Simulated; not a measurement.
# The substitutional impurity Re_W in Na2WO4 (Fd-3m) at charge −1, part 2 of 2

One charge state (−1) of a substitutional impurity in Na2WO4 (Fd-3m), run in a cell of 56 host atoms with 1 W taken out and 1 Re put in.

Plane-wave PAW DFT, PBEsol; relaxation and single points of a defect supercell at fixed charge in a uniform background.

So far: Starting point; Relaxing the atoms, PBEsol.

**3. Single point**

Level of this step: plane-wave PAW DFT, PBEsol; single point of a charged defect supercell on the structure relaxed with PBEsol.

This run also reports how far each state near the gap is spread.

qm1.point/input.yaml reads:

```yaml
crystal:
  checkpoint: "../qm1.relax_smeared.run"
  host: checkpoint
total_charge: -1
basis:
  ecutwfc: 420
  xc_grid: 2
hamiltonian:
  xc: pbesol
kpoints:
  mp_grid: { grid: [1, 1, 1] }
scf:
  occupations: { method: fermi_dirac, width: 0.01 }
  max_iter: 60
output:
  forces: true
  eigenvalues: true
  charged_corrections:
    epsilon: 2.87
    static_epsilon: 6.09
    defect_position: [0.5, 0.5, 0.5]
  eigenstates: { localisation: true }
  populations: true
  band_densities: [{ bands: [v1, v1] }, { bands: [c1, c1] }]
  write_density: true
  write_potential: true
  volumetric_format: npy
checkpoint:
  read: "../qm1.relax_smeared.run"
  write: "../qm1.point.run"
  compress: false
  write_wavefunctions: false
  write_every: 100000
```

The run is started by

```
$ dft run input.yaml --threads 4 --pin off --max-ram 6594MiB --backend cpu --events-out ev --progress --plain --runs-dir out
```

Numbers of over 12 decimals in the logs are rounded to 6 here.

The log of the run:

```text
[...]
crystal.checkpoint: the structure is that of <dir>, a `relax` run, at its step 9: its result, under pbesol at a charge of -1 e; 56 atoms read, 0 with a starting moment; crystal.structure_sha256 for this input is
[...]
Crystal: 56 atoms, lattice volume = 755.835 Å³
Basis set: ecut = 420 eV, 14771 PW (Γ), exchange–correlation on 128×128×128 points (8 copies of the dense FFT grid, shifted against one another)
Bands: 281, of which v1, the nominal top of the filled ones, is band 225 counted from 1 (224 counted from 0)
Symmetry: 1 space group operations
[...]
k-points: 1
[...]
Stability of the state it starts from, as read at its close in the unpolarized treatment: not read negative (Ritz values of 1 − χ₀K, real part plus size of imaginary part, from 1.2 to 1.2, by its mixing steps under no symmetry)
[...]
SCF iter   1: F=—  HF=-124121.778785 eV  |F-HF|=—  |Δ(HF+E_count)|=         —  Δρ=1.94e-6  dr2=4.85e-8  ethr=3.41e-11  ⟨swp⟩=4.0  Hψ=445  notcnv=0
[...]
SCF iter   2: F=-124121.778785 eV  HF=-124121.778785 eV  |F-HF|=6.55e-10  |Δ(HF+E_count)|=   2.60e-9  Δρ=1.23e-6  dr2=2.13e-8  ethr=1.08e-11  ⟨swp⟩=7.0  Hψ=1403  notcnv=0
SCF 1 converged in 2 iterations: F = -124121.778785 eV  dr2 = 2.13e-8
[...]
SCF converged after 2 iterations
Free energy (F): -124121.778785 eV
[...]
Internal energy: -124121.778785 eV  (E = F + TS)
E sigma→0 (E₀):  -124121.778785 eV
Fermi energy:    8.836444 eV
[...]
--- Forces (eV/Å), atoms counted from 1 ---
  atom   1  Na     0.00080798    -0.00016875    -0.00032098
  atom   2  Na    -0.00064470     0.00108746    -0.00026479
  atom   3  Na     0.00116931    -0.00214409     0.00313383
  [... 2 atoms left out ...]
  atom   6  Na    -0.00008424     0.00123635     0.00144205
  [... 2 atoms left out ...]
  atom   9  Na    -0.00073327    -0.00109955    -0.00112915
  [... 6 atoms left out ...]
  atom  16  Na     0.00111960     0.00176255    -0.00095267
  [... 7 atoms left out ...]
  atom  24  Re     0.00345941    -0.00640380     0.00189196
  [... 1 atom left out ...]
  atom  26  O      0.00153245    -0.00086085    -0.00138278
  [... 15 atoms left out ...]
  atom  42  O     -0.00559169     0.00087382    -0.00496884
  [... 4 atoms left out ...]
  atom  47  O      0.00057584     0.00291348    -0.00364262
  [... 4 atoms left out ...]
  atom  52  O      0.00228195    -0.00068216     0.00300178
  atom  53  O     -0.00695333     0.00111651     0.00049145
  [... 3 atoms left out ...]
  max |Σ_I F_I| component: 9.90e-5 eV/Å
--- Charged-cell corrections in eV (Makov–Payne, q = -1.000 e, ε = 2.870 of the electrons, 6.090 with the ions) ---
[...]
E_corr1          = +0.781392  (monopole, q²α_M/2εL)
  F Makov-Payne    = n/a  (the rows are of the electrons' constant alone; dft place-levels tells what screens the charge)
[...]
--- Band table (eV) ---
[...]
--- Löwdin populations: 56 sites ---
  site symbol       q [e]
     0     Na      8.2777
     1     Na      8.2712
     2     Na      8.2750
  [... 2 atoms left out ...]
     5     Na      8.2751
  [... 2 atoms left out ...]
     8     Na      8.2749
  [... 6 atoms left out ...]
    15     Na      8.2749
  [... 7 atoms left out ...]
    23     Re     13.6115
  [... 1 atom left out ...]
    25      O      6.7483
  [... 15 atoms left out ...]
    41      O      6.7829
  [... 4 atoms left out ...]
    46      O      6.7828
  [... 4 atoms left out ...]
    51      O      6.7825
    52      O      6.7821
  [... 3 atoms left out ...]
  spilling = 0.004692 (of n_electrons = 450.000000)
--- Band densities, each state counted as filled ---
  window                                       electrons  max residual (eV)  cut levels
  bands: [v1, v1]                               2.000000             1.5e-9           0
  bands: [c1, c1]                               2.000000             2.8e-5           0
```

Run time: 3.9 s. Hardware: 4 threads of Arm Neoverse V2, shared host; peak memory 0.94 GiB.

From eigenstates.tsv, first k-point; energies on the run's zero. The participation number counts the atoms that a state is spread over, of 56; bands count from 0.

```csv
spin,band,energy (eV),occupation,participation,largest share on,share
both,219,4.346,2.00,20.0,O52,0.09
both,220,4.582,2.00,13.5,O42,0.13
both,221,4.772,2.00,6.2,O53,0.20
both,222,4.773,2.00,6.2,O42,0.20
both,223,4.995,2.00,5.0,O47,0.23
both,224,8.242,2.00,4.2,Re24,0.45
both,225,9.431,0.00,6.7,Re24,0.35
both,226,9.460,0.00,37.8,W22,0.07
both,227,9.507,0.00,11.3,W23,0.19
both,228,9.520,0.00,12.2,W21,0.18
both,229,9.526,0.00,10.5,W21,0.26
```

Under PBEsol at the zone centre alone, the highest filled state is spread over 4 of 56 atoms, and the lowest empty one, 1.19 eV above it, is spread over 7 of 56 atoms.

Löwdin populations of the atoms near the centre, and their excess over far atoms of the same element, which can also hold differences between inequivalent host sites (the log counts sites from 0):

```csv
atom,distance from the centre (Å),electrons,excess
Re24,0.01,13.611,-
O52,1.80,6.782,0.043
O42,1.81,6.783,0.043
O53,1.81,6.782,0.042
O47,1.81,6.783,0.043
Na16,3.66,8.275,0.004
Na9,3.66,8.275,0.004
Na6,3.66,8.275,0.004
```

Smooth density of the highest filled band in the ac plane at fractional y = 0.500, through the centre, with atoms of W and Re within 0.45 Å of it.

Values in Å⁻³, 13 rows by 16 columns, each cell a mean:
```
0.00 0.00 0.00 0.00 0.00 0.00 0.00 0.00 0.00 0.00 0.00 0.00 0.00 0.00 0.00 0.00
0.00 0.00 0.00 0.00 0.00 0.00 0.00 0.00 0.00 0.00 0.00 0.00 0.00 0.00 0.00 0.00
0.00 0.00 0.00 0.00 0.00 0.00 0.00 0.00 0.00 0.00 0.00 0.00 0.00 0.00 0.00 0.00
0.00 0.00 0.00 0.00 0.00 0.00 0.01 0.02 0.02 0.01 0.00 0.00 0.00 0.00 0.00 0.00
0.00 0.00 0.00 0.00 0.00 0.00 0.02 0.14 0.19 0.05 0.00 0.00 0.00 0.00 0.00 0.00
0.00 0.00 0.00 0.00 0.00 0.00 0.01 0.26 0.46 0.05 0.00 0.00 0.00 0.00 0.00 0.00
0.00 0.00 0.00 0.00 0.00 0.00 0.04 0.15 0.19 0.08 0.00 0.00 0.00 0.00 0.00 0.00
0.00 0.00 0.00 0.00 0.00 0.00 0.02 0.30 0.48 0.06 0.00 0.00 0.00 0.00 0.00 0.00
0.00 0.00 0.00 0.00 0.00 0.00 0.02 0.08 0.10 0.03 0.00 0.00 0.00 0.00 0.00 0.00
0.00 0.00 0.00 0.00 0.00 0.00 0.00 0.01 0.01 0.01 0.00 0.00 0.00 0.00 0.00 0.00
0.00 0.00 0.00 0.00 0.00 0.00 0.00 0.00 0.00 0.00 0.00 0.00 0.00 0.00 0.00 0.00
0.00 0.00 0.00 0.00 0.00 0.00 0.00 0.00 0.00 0.00 0.00 0.00 0.00 0.00 0.00 0.00
0.00 0.00 0.00 0.00 0.00 0.00 0.00 0.00 0.00 0.00 0.00 0.00 0.00 0.00 0.00 0.00
```
Columns run along a (9.1 Å), rows up along c (9.1 Å). Atoms in or near the plane, at fractional coordinates: W at (0.00, 0.00), Re at (0.50, 0.50).

Smooth density of the lowest empty band in the ac plane at fractional y = 0.500, through the centre, with atoms of W and Re within 0.45 Å of it.

Values in Å⁻³, 13 rows by 16 columns, each cell a mean:
```
0.03 0.00 0.00 0.00 0.00 0.00 0.00 0.00 0.00 0.00 0.00 0.00 0.00 0.00 0.00 0.02
0.01 0.00 0.00 0.00 0.00 0.00 0.00 0.00 0.00 0.00 0.00 0.00 0.00 0.00 0.00 0.01
0.00 0.00 0.00 0.00 0.00 0.00 0.00 0.00 0.00 0.00 0.00 0.00 0.00 0.00 0.00 0.00
0.00 0.00 0.00 0.00 0.00 0.00 0.00 0.00 0.00 0.00 0.00 0.00 0.00 0.00 0.00 0.00
0.00 0.00 0.00 0.00 0.00 0.00 0.00 0.00 0.00 0.00 0.00 0.00 0.00 0.00 0.00 0.00
0.00 0.00 0.00 0.00 0.00 0.01 0.09 0.10 0.05 0.14 0.02 0.00 0.00 0.00 0.00 0.00
0.00 0.00 0.00 0.00 0.00 0.02 0.28 0.37 0.21 0.44 0.05 0.00 0.00 0.00 0.00 0.00
0.00 0.00 0.00 0.00 0.00 0.00 0.04 0.03 0.01 0.05 0.01 0.00 0.00 0.00 0.00 0.00
0.00 0.00 0.00 0.00 0.00 0.00 0.00 0.00 0.00 0.00 0.00 0.00 0.00 0.00 0.00 0.00
0.00 0.00 0.00 0.00 0.00 0.00 0.00 0.00 0.00 0.00 0.00 0.00 0.00 0.00 0.00 0.00
0.00 0.00 0.00 0.00 0.00 0.00 0.00 0.00 0.00 0.00 0.00 0.00 0.00 0.00 0.00 0.00
0.03 0.00 0.00 0.00 0.00 0.00 0.00 0.00 0.00 0.00 0.00 0.00 0.00 0.00 0.00 0.02
0.02 0.00 0.00 0.00 0.00 0.00 0.00 0.00 0.00 0.00 0.00 0.00 0.00 0.00 0.00 0.01
```
Columns run along a (9.1 Å), rows up along c (9.1 Å). Atoms in or near the plane, at fractional coordinates: W at (0.00, 0.00), Re at (0.50, 0.50).

Electrostatic potential energy in the ac plane at fractional y = 0.500, through the centre, with atoms of W and Re within 0.45 Å of it. With pseudopotentials it is smooth inside the atoms' cores, unlike the true potential.

Ten even steps from '0' (-47 eV) to '9' (11 eV), each cell a mean:
```
00379999999999999999998610
13689999999999999999999752
67899999999999999999999987
99999999999999999999999999
99999999999999999999999999
99999999999999999999999999
99999999999999999999999999
99999999999999999999999999
99999999999988999999999999
99999999998754689999999999
99999999997200058999999999
99999999996000027999999999
99999999996100038999999999
99999999998521368999999999
99999999999877899999999999
99999999999999999999999999
99999999999999999999999999
99999999999999999999999999
99999999999999999999999999
99999999999999999999999999
88999999999999999999999988
45789999999999999999999864
01489999999999999999999730
00279999999999999999998510
```
Columns run along a (9.1 Å; values clipped at the 3rd and 97th percentile), rows up along c (9.1 Å). Atoms in or near the plane, at fractional coordinates: W at (0.00, 0.00), Re at (0.50, 0.50).

From the caveats of place-levels on the PBEsol run of this state at the zone centre alone, each cut to its opening words:

- charge −1: how wide its charge is, is not read beside other atoms or cores, and a band state would take no correction
- charge −1: its only k-point is the zone centre, where a defect's energies can be off by tenths of an eV or more
- charge −1: a level lies in a band, but no band-filling correction could be formed, because of charge -2: the change also turns a spin, or the two runs' moments point [...]
- charge −1: its alignment with the host at atomic sites is doubtful: the mean over the far sites moves by -0.0844 eV from their farther parts to their nearer, more than [...]
- charge −1: its displacements don't fall off away from the defect: farther atoms stand 0.026 Å off the host's places

**4. Results**

```json
{
  "charge": "−1",
  "total moment": "none, the run has no spin polarisation",
  "energy gained in the first finished relaxation of this state as set up": "1.72 eV, from the randomly displaced start",
  "largest displacement from the ideal sites": "0.41 Å",
  "neighbours of Re24": "O 1.81, O 1.81, O 1.81, O 1.81, Na 3.66, Na 3.66, Na 3.66, Na 3.66 Å",
  "correction by place-levels, image charge and alignment (PBEsol)": "0.33 eV",
  "move of Re24 off its site": "0.00 Å",
  "highest filled state at the first k-point": "spread over 4 of 56 atoms",
  "lowest empty state at the first k-point": "1.19 eV above it, spread over 7 of 56 atoms"
}
```

In words: At charge −1 the cell relaxes by 1.72 eV from its start (a figure that depends in part on that start) in its first finished relaxation; after the last one (PBEsol) atoms stand up to 0.41 Å from the ideal sites; at the first k-point the highest filled state is spread over 4 of 56 atoms and the lowest empty one lies 1.19 eV above it. place-levels (PBEsol) holds charge −1 at 0 μB (lowest) and 2 μB (0.28 eV over the lowest), and puts (0/−1) at 4.54 eV and (−1/−2) at 5.94 eV above the valence top, with a gap of 4.98 eV. The energy fell by 1.724 eV from the randomly displaced start; against the sites as typed, O53 ends farthest off, by 0.41 Å, once the mean shift is taken out. Fixed occupations did not converge here, and a width of 0.01 eV did. Limits: sampling at the zone centre alone can move energies of charged and open-shell states by tenths of an eV or more in cells of this size; PBEsol makes the gap too small and tends to spread out bound carriers; spin–orbit coupling, which can matter with heavy atoms, is left out.

[Logs are printed without paths, hosts, clocks, repeated set-up lines and the standing remarks that a program may print on its own settings, such as how far it seeks lower states.]

[Hosts, paths, dates, database ids (printed as entryN), source tags and the programs' standing remarks are cut or masked in the printed files.]

[A defect's name tells the site on which it was built; relaxed atoms can leave that site.]

[For some hosts the program warned that the k-mesh of the response run may be too coarse for force constants and the static dielectric constant; such warnings are not shown here.]
